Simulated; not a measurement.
## A ladder of settings on rapidly quenched Fe28Mg34Si38 (at. %) (92 atoms)

One fixed geometry of rapidly quenched Fe28Mg34Si38 (at. %) (92 atoms) is solved on a ladder of settings. A setting counts as converged where the r.m.s. difference of forces stays under 1 % of the r.m.s. force.

Program: an electronic-structure code. Level of theory: Kohn-Sham DFT, PBE, PAW (set soft_2), plane waves. Results are calculated unless marked as measured.

Most raw output is cut from this account.

## Step 1: Starting point

The cell holds 92 atoms: 26 Fe, 31 Mg and 35 Si. Cell: a = 12.311 Å, b = 12.311 Å, c = 12.311 Å, α = 90.0°, β = 90.0°, γ = 90.0°. 92 atoms (26 Fe, 31 Mg, 35 Si) placed at random at 2.94 g/cm³, melted at 2000 K for 10 ps at fixed volume with the MEAM Al-Si-Mg-Cu-Fe potential (Jelinek et al., Phys. Rev. B 85, 245102 (2012)). Quenched from 2000 K to 300 K at 100 K/ps and zero pressure, held 5 ps.

What the set-up can't give: The quench rate of 100 K/ps is orders of magnitude faster than experiment, which tends to freeze in extra defects. The network of bonds at the start is that of the classical potential that made the cell, and needn't be the one that DFT or experiment would give. Sampling is at Γ alone, for a cell whose shortest periodic width is 12 Å.

## Step 2: Plane-wave single point

This run is the reference for what follows, at a cutoff of 420 eV.

Input file input.yaml:

```yaml
crystal:
  lattice:
    - [12.31089, 0.0, 0.0]
    - [0.0, 12.31089, 0.0]
    - [0.0, 0.0, 12.31089]
  atoms:
    - { symbol: Fe, position: [0.54848, 0.64459, 0.41783], spin: 2.2 }
    - { symbol: Fe, position: [0.95385, 0.36733, 0.23051], spin: 2.2 }
    - { symbol: Fe, position: [0.94532, 0.49738, 0.57671], spin: 2.2 }
    - { symbol: Fe, position: [0.04568, 0.48306, 0.37565], spin: 2.2 }
    - { symbol: Fe, position: [0.72368, 0.51791, 0.41899], spin: 2.2 }
    - { symbol: Fe, position: [0.72818, 0.3917, 0.8376], spin: 2.2 }
    - { symbol: Fe, position: [0.72233, 0.71268, 0.36373], spin: 2.2 }
    - { symbol: Fe, position: [0.9487, 0.74932, 0.82204], spin: 2.2 }
    - { symbol: Fe, position: [0.7601, 0.62728, 0.14984], spin: 2.2 }
    - { symbol: Fe, position: [0.06556, 0.66614, 0.47358], spin: 2.2 }
    - { symbol: Fe, position: [0.88536, 0.57048, 0.29754], spin: 2.2 }
    - { symbol: Fe, position: [0.75763, 0.44405, 0.23], spin: 2.2 }
    - { symbol: Fe, position: [0.57531, 0.65462, 0.67326], spin: 2.2 }
    - { symbol: Fe, position: [0.6156, 0.45623, 0.68065], spin: 2.2 }
    - { symbol: Fe, position: [0.0709, 0.52868, 0.17423], spin: 2.2 }
    - { symbol: Fe, position: [0.79663, 0.79584, 0.54471], spin: 2.2 }
    - { symbol: Fe, position: [0.94081, 0.6916, 0.63932], spin: 2.2 }
    - { symbol: Fe, position: [0.9674, 0.58083, 0.92063], spin: 2.2 }
    - { symbol: Fe, position: [0.62472, 0.77034, 0.18708], spin: 2.2 }
    - { symbol: Fe, position: [0.94864, 0.69953, 0.12251], spin: 2.2 }
    - { symbol: Fe, position: [0.74596, 0.59202, 0.60327], spin: 2.2 }
    - { symbol: Fe, position: [0.72751, 0.53182, 0.97389], spin: 2.2 }
    - { symbol: Fe, position: [0.82791, 0.57822, 0.78861], spin: 2.2 }
    - { symbol: Fe, position: [0.93397, 0.7792, 0.36056], spin: 2.2 }
    - { symbol: Fe, position: [0.65934, 0.69456, 0.87762], spin: 2.2 }
    - { symbol: Fe, position: [0.93855, 0.41979, 0.76456], spin: 2.2 }
    - { symbol: Mg, position: [0.33399, 0.09859, 0.73326] }
    - { symbol: Mg, position: [0.89355, 0.09941, 0.28722] }
    - { symbol: Mg, position: [0.25742, 0.38046, 0.44489] }
    - { symbol: Mg, position: [0.74016, 0.18465, 0.69195] }
    - { symbol: Mg, position: [0.08296, 0.27309, 0.05874] }
    - { symbol: Mg, position: [0.1566, 0.80037, 0.68547] }
    - { symbol: Mg, position: [0.52437, 0.94723, 0.31627] }
    - { symbol: Mg, position: [0.20252, 0.89879, 0.30736] }
    - { symbol: Mg, position: [0.41272, 0.34268, 0.89246] }
    - { symbol: Mg, position: [0.3411, 0.74911, 0.07773] }
    - { symbol: Mg, position: [0.37698, 0.73899, 0.83464] }
    - { symbol: Mg, position: [0.29962, 0.3536, 0.68799] }
    - { symbol: Mg, position: [0.21557, 0.49213, 0.99416] }
    - { symbol: Mg, position: [0.09761, 0.15287, 0.41503] }
    - { symbol: Mg, position: [0.59902, 0.27656, 0.4671] }
    - { symbol: Mg, position: [0.73855, 0.92277, 0.9662] }
    - { symbol: Mg, position: [0.9932, 0.14727, 0.64028] }
    - { symbol: Mg, position: [0.66806, 0.28885, 0.0761] }
    - { symbol: Mg, position: [0.35508, 0.13907, 0.48345] }
    - { symbol: Mg, position: [0.28603, 0.16526, 0.01693] }
    - { symbol: Mg, position: [0.55355, 0.02965, 0.8217] }
    - { symbol: Mg, position: [0.28838, 0.60514, 0.53054] }
    - { symbol: Mg, position: [0.35155, 0.53712, 0.24106] }
    - { symbol: Mg, position: [0.69125, 0.00872, 0.46605] }
    - { symbol: Mg, position: [0.124, 0.01195, 0.83405] }
    - { symbol: Mg, position: [0.12974, 0.86888, 0.07197] }
    - { symbol: Mg, position: [0.51302, 0.05425, 0.07761] }
    - { symbol: Mg, position: [0.45224, 0.31623, 0.24722] }
    - { symbol: Mg, position: [0.33651, 0.11032, 0.24375] }
    - { symbol: Mg, position: [0.95629, 0.01813, 0.02467] }
    - { symbol: Mg, position: [0.35572, 0.8534, 0.49119] }
    - { symbol: Si, position: [0.87113, 0.394, 0.37788] }
    - { symbol: Si, position: [0.03296, 0.56617, 0.73923] }
    - { symbol: Si, position: [0.62078, 0.56936, 0.26706] }
    - { symbol: Si, position: [0.45638, 0.73978, 0.28824] }
    - { symbol: Si, position: [0.73145, 0.93636, 0.6978] }
    - { symbol: Si, position: [0.13897, 0.35862, 0.24546] }
    - { symbol: Si, position: [0.12364, 0.69128, 0.9099] }
    - { symbol: Si, position: [0.82516, 0.69455, 0.96012] }
    - { symbol: Si, position: [0.19535, 0.01316, 0.59987] }
    - { symbol: Si, position: [0.8783, 0.6437, 0.47155] }
    - { symbol: Si, position: [0.81555, 0.79927, 0.21839] }
    - { symbol: Si, position: [0.73767, 0.26195, 0.28716] }
    - { symbol: Si, position: [0.70342, 0.96482, 0.17737] }
    - { symbol: Si, position: [0.06015, 0.65858, 0.29241] }
    - { symbol: Si, position: [0.57392, 0.62044, 0.06185] }
    - { symbol: Si, position: [0.75469, 0.75315, 0.72711] }
    - { symbol: Si, position: [0.53668, 0.08865, 0.59779] }
    - { symbol: Si, position: [0.51798, 0.28536, 0.6932] }
    - { symbol: Si, position: [0.86754, 0.22963, 0.10147] }
    - { symbol: Si, position: [0.59452, 0.53142, 0.83934] }
    - { symbol: Si, position: [0.79236, 0.42098, 0.65975] }
    [... 8 atom lines left out ...]
    - { symbol: Si, position: [0.50833, 0.88335, 0.63816] }
    - { symbol: Si, position: [0.33014, 0.93898, 0.92546] }
    - { symbol: Si, position: [0.54831, 0.804, 0.98727] }
    - { symbol: Si, position: [0.52128, 0.51067, 0.53607] }
    - { symbol: Si, position: [0.87194, 0.03684, 0.79964] }
    - { symbol: Si, position: [0.22623, 0.56725, 0.77088] }
magnetization:
  spin_polarized: true
kpoints:
  mp_grid: { grid: [1, 1, 1] }
hamiltonian:
  xc: pbe
scf:
  occupations: { method: fermi_dirac, width: 0.025 }
output:
  forces: true
  stress: true
  populations: true
  dos:
    method: { smearing: { sigma: 0.15 } }
    de: 0.1
    projected: { site_lists: { Fe: [Fe], Mg: [Mg], Si: [Si] } }
  eigenvalues: true
  write_density: true
  write_potential: true
  volumetric_format: npy
```

Started as:

```console
dft run input.yaml --threads 4 --pin off --max-ram 8192MiB --backend cpu --events-out ev --progress --plain --runs-dir out
```

Run time: 3.9 min. Hardware: 4 threads of Arm Neoverse V2, shared host; peak memory 5 GiB.

The program notes that the stability of the SCF solution was not settled.

Read from the output:

| Property | Result |
| --- | --- |
| free energy | -198361.6962 eV |
| free energy per atom | -2156.1054 eV/atom |
| SCF cycles | 54 |
| pressure | -3.177 GPa |
| r.m.s. force component | 0.5467 eV/Å |
| longest force | 2.671 eV/Å |
| Fermi energy | 7.216 eV |
| levels partly filled by over 2 per cent | 12 |
| total moment | 47.02 μB |
| absolute moment | 55.13 μB |
| spilling of the projection | 0.01648 |

The r.m.s. force component of 0.55 eV/Å and the pressure of -3.2 GPa set the scale for the differences below.

## Step 3: Functional LDA

LDA has no gradient correction and tends to overbind.

This step: Kohn-Sham DFT, LDA, PAW (set soft_2), plane waves.

input.yaml, the sections that differ from step 2:

```yaml
hamiltonian:
  xc: lda
output:
  forces: true
  stress: true
  populations: true
  dos:
    method: { smearing: { sigma: 0.08 } }
    de: 0.1
    projected: { site_lists: { Fe: [Fe], Mg: [Mg], Si: [Si] } }
  eigenvalues: true
# crystal, magnetization, kpoints, scf: as in step 2
```

Elapsed: 4.2 min, on 4 threads; peak memory 4.7 GiB.

Forces differ from the reference by 233 meV/Å r.m.s., 43 % of their size; the pressure by -4.8 GPa. The magnetic state differs (moment 42.2 against 47.0 μB, single sites by up to 0.4 μB), so this needn't be the setting's effect alone.

## Step 4: Accuracy high

The program's preset is set to high. The cutoff stays at 420 eV, so this doesn't test the plane-wave basis.

This step: Kohn-Sham DFT, PBE, PAW (set soft_2), plane waves.

input.yaml: that of step 3 with these lines changed.

```diff
@@ -12,3 +12,3 @@
 hamiltonian:
-  xc: lda
+  xc: pbe
 scf:
@@ -18,3 +18,3 @@
   stress: true
-  populations: true
+  populations: intrinsic
   dos:
@@ -24 +24,2 @@
   eigenvalues: true
+accuracy: high
```

Run time: 5.5 min. Hardware: 4 threads; peak memory 5 GiB.

Forces differ from the reference by 0.009 meV/Å r.m.s., 0.0017 % of their size, well within a tolerance of 1 %.

## Step 5: Functional RPBE

This functional strengthens the gradient correction of exchange, which tends to weaken binding against PBE.

This step: Kohn-Sham DFT, RPBE, PAW (set soft_2), plane waves.

input.yaml: that of step 4 with these lines changed.

```diff
@@ -12,3 +12,3 @@
 hamiltonian:
-  xc: pbe
+  xc: rpbe
 scf:
@@ -18,3 +18,3 @@
   stress: true
-  populations: intrinsic
+  populations: true
   dos:
@@ -24,2 +24 @@
   eigenvalues: true
-accuracy: high
```

Wall time 4.3 min (4 threads); peak memory 5 GiB.

Forces differ from the reference by 74 meV/Å r.m.s., 13 % of their size; the pressure by +1.8 GPa.

## Step 6: Functional revPBE

This step: Kohn-Sham DFT, revPBE, PAW (set soft_2), plane waves.

input.yaml: that of step 5 with these lines changed.

```diff
@@ -12,3 +12,3 @@
 hamiltonian:
-  xc: rpbe
+  xc: revpbe
 scf:
```

Run time: 4.5 min. Hardware: 4 threads; peak memory 5 GiB.

Forces differ from the reference by 54 meV/Å r.m.s., 9.9 % of their size; the pressure by +1.3 GPa.

## Step 7: A run with a doubtful setting

A doubtful change is made on purpose, to see how the program answers.

This step: Kohn-Sham DFT, PBE, PAW (set soft_2), plane waves.

input.yaml, the sections that differ from step 6:

```yaml
hamiltonian:
  xc: pbe
scf:
  occupations: { method: fermi_dirac, width: 0.025 }
  max_iter: 60
output:
  forces: true
basis:
  ecutrho_ratio: 1
# crystal, magnetization, kpoints: as in step 6
```

Wall time 3.4 min (4 threads); peak memory 4.2 GiB.

The program notes that the cutoff lies under the one recommended for these potentials.

The SCF closed, but on a changed input, so its numbers are not taken as the system's.

The change made on purpose: basis.ecutrho_ratio = 1.

How far it lies from the reference, the plane-wave single point:

| Item | Value |
| --- | --- |
| r.m.s. difference of force components | 51.72 meV/Å |
| longest difference of force vectors | 190.9 meV/Å |
| force difference over r.m.s. force | 9.46 % |

## Step 8: The ladder side by side

Each row is set against the plane-wave reference (Kohn-Sham DFT, PBE, PAW (set soft_2), plane waves; r.m.s. force component 0.547 eV/Å). Energies are set beside the reference only for runs with its functional, potentials and electron count. Times are for 4 threads of Arm Neoverse V2, shared host. The reference's time includes grids, which some other runs skip.

```
              run  Δ force, r.m.s. (meV/Å)  share of r.m.s. force (%)  Δ energy (meV/atom)  Δ pressure (GPa)  cycles     time  host memory (GiB)  moment (μB)
        reference                        -                          -                    -                 -      54  3.9 min                5.0         47.0
 functional LDA †                      233                       42.6                    -             -4.78      56  4.2 min                4.7         42.2
    accuracy high                    0.009                     0.0017                    0                 0      69  5.5 min                5.0         47.0
  functional RPBE                     73.8                       13.5                    -              1.79      54  4.3 min                5.0         48.0
functional revPBE                     54.1                       9.90                    -              1.35      57  4.5 min                5.0         47.8
```

† The run ended on another magnetic state or by a fallback minimiser, so its differences needn't be the setting's alone.

## Step 9: The reference in detail

With the settings judged, the reference run is read for its physics.

Length of the force by element:

```
element  coordination  atoms  mean length of the force (eV/Å)  spread   least   most
     Fe           all     26                             1.12   0.487   0.361   2.15
     Mg           all     31                            0.471   0.207  0.0589  0.923
     Si           all     35                            0.871   0.505   0.191   2.67
```

Magnetic moments by element:

```
element  coordination  atoms  mean moment (μB)  spread    least    most
     Fe           all     26              1.82   0.427    0.793    2.35
     Mg           all     31            0.0011  0.0092  -0.0183  0.0235
     Si           all     35           -0.0275  0.0308  -0.0823  0.0232
```

States in the cell by windows of 1 eV, zero at the Fermi level; the larger projections on atomic orbitals stand beside the total:

```
from (eV)  to (eV)  total up  total down  Fe d  Si p  Si s  Mg s
      -10       -9       6.3         6.3   0.4   1.9   7.6   0.7
       -9       -8       7.9         7.6   1.1   2.0   9.8   1.0
       -8       -7       8.8         8.7   1.5   2.4  11.2   1.3
       -7       -6       7.5         7.6   1.3   3.6   8.4   0.8
       -6       -5       8.6         5.1   3.2   6.5   1.2   1.1
       -5       -4      20.9        15.5  10.5  16.4   2.0   4.9
       -4       -3      38.1        22.2  27.8  22.0   2.3   5.4
       -3       -2      45.6        30.7  43.1  21.7   2.0   5.8
       -2       -1      52.2        37.7  60.0  16.8   2.1   5.4
       -1        0      27.9        35.9  34.3  15.2   2.1   5.2
        0        1      22.6        47.0  36.3  15.6   2.5   5.8
        1        2      21.1        34.0  18.9  14.8   2.2   6.0
        2        3      22.0        24.4   6.9  13.2   2.1   4.9
        3        4      21.2        22.9   3.9  11.2   1.7   3.3
```

Between -26 and -10 eV lie 9 more states.

The stored curve holds about 410 of the 866 electrons; the rest, give or take the few that broadening carries across the Fermi level, lie in deeper levels below its range.

The levels nearest the highest filled one (over half full), pooled over k-points and spins:

```
level less the highest filled one (eV)  occupation
                               -0.0627       0.959
                               -0.0535       0.941
                               -0.0354       0.886
                               -0.0209       0.813
                               -0.0209       0.813
                                     0       0.653
                                0.0204       0.454
                                 0.049       0.209
                                0.0614       0.139
                                0.0746       0.087
                                0.0943       0.042
                                 0.105       0.028
```

(Part 1 of 2 ends here.)

[Logs are printed without paths, hosts, clocks, repeated set-up lines and the standing remarks that a program may print on its own settings, such as how far it seeks lower states.]

[Hosts, paths, dates, database ids (printed as entryN), source tags and the programs' standing remarks are cut or masked in the printed files.]
